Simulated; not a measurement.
In doubt: masses and optical values from hybrid runs of this build are listed as unsure, which bears on the screening that GW takes from such a start.

Rows from a G0W0 calculation on SrZrS3 (Pnma) (G0W0 on HSE06, plane waves, PAW; 2×4×2 mesh, 627 empty bands, screening to 72 eV), in eV. Spin-orbit coupling is left out.

```csv
row,k,band,start,Σx,Σc at the solution,Vxc
A,Γ,v1,7.642,-18.198,1.926,-16.359
B,Γ,c2,9.252,-8.945,-4.043,-13.371
C,Γ,c1,8.942,-8.204,-3.937,-12.498
D,Γ,v2,7.416,-17.887,1.967,-15.990
```

Question: Work out each quasiparticle level and how far it moved.

The quasiparticle equation reads E = start + Σx + Σc(E) − Vxc.

```csv
row,E (eV),shift (eV)
A,7.730,+0.088
B,9.635,+0.383
C,9.299,+0.357
D,7.485,+0.069
```

The gap over the computed points goes from 1.30 eV to 1.57 eV.

Limits: not at the basis limit; no spin-orbit coupling; coarse k mesh.

Measured cost: 73 s on 1 × NVIDIA GB200 with 32 threads of Arm Neoverse V2, shared host (G0W0, HSE06, SrZrS3, 20 atoms, k-mesh 2×4×2, cutoff 420 eV, 627 empty bands, screening cutoff 72 eV, contour deformation).

[Paths, hosts, dates, memory and timing lines, banners, echoed tables and standing remarks are left out of the program output.]

[Logs are printed without paths, hosts, clocks, repeated set-up lines and the standing remarks that a program may print on its own settings, such as how far it seeks lower states.]

[Runs of the session that timed out or met a known fault of the program may be left out.]

[Cells called generated may have been cut or substituted from an entry of the Crystallography Open Database or the Materials Project.]

[Hosts, paths, dates, database ids (printed as entryN), source tags and the programs' standing remarks are cut or masked in the printed files.]
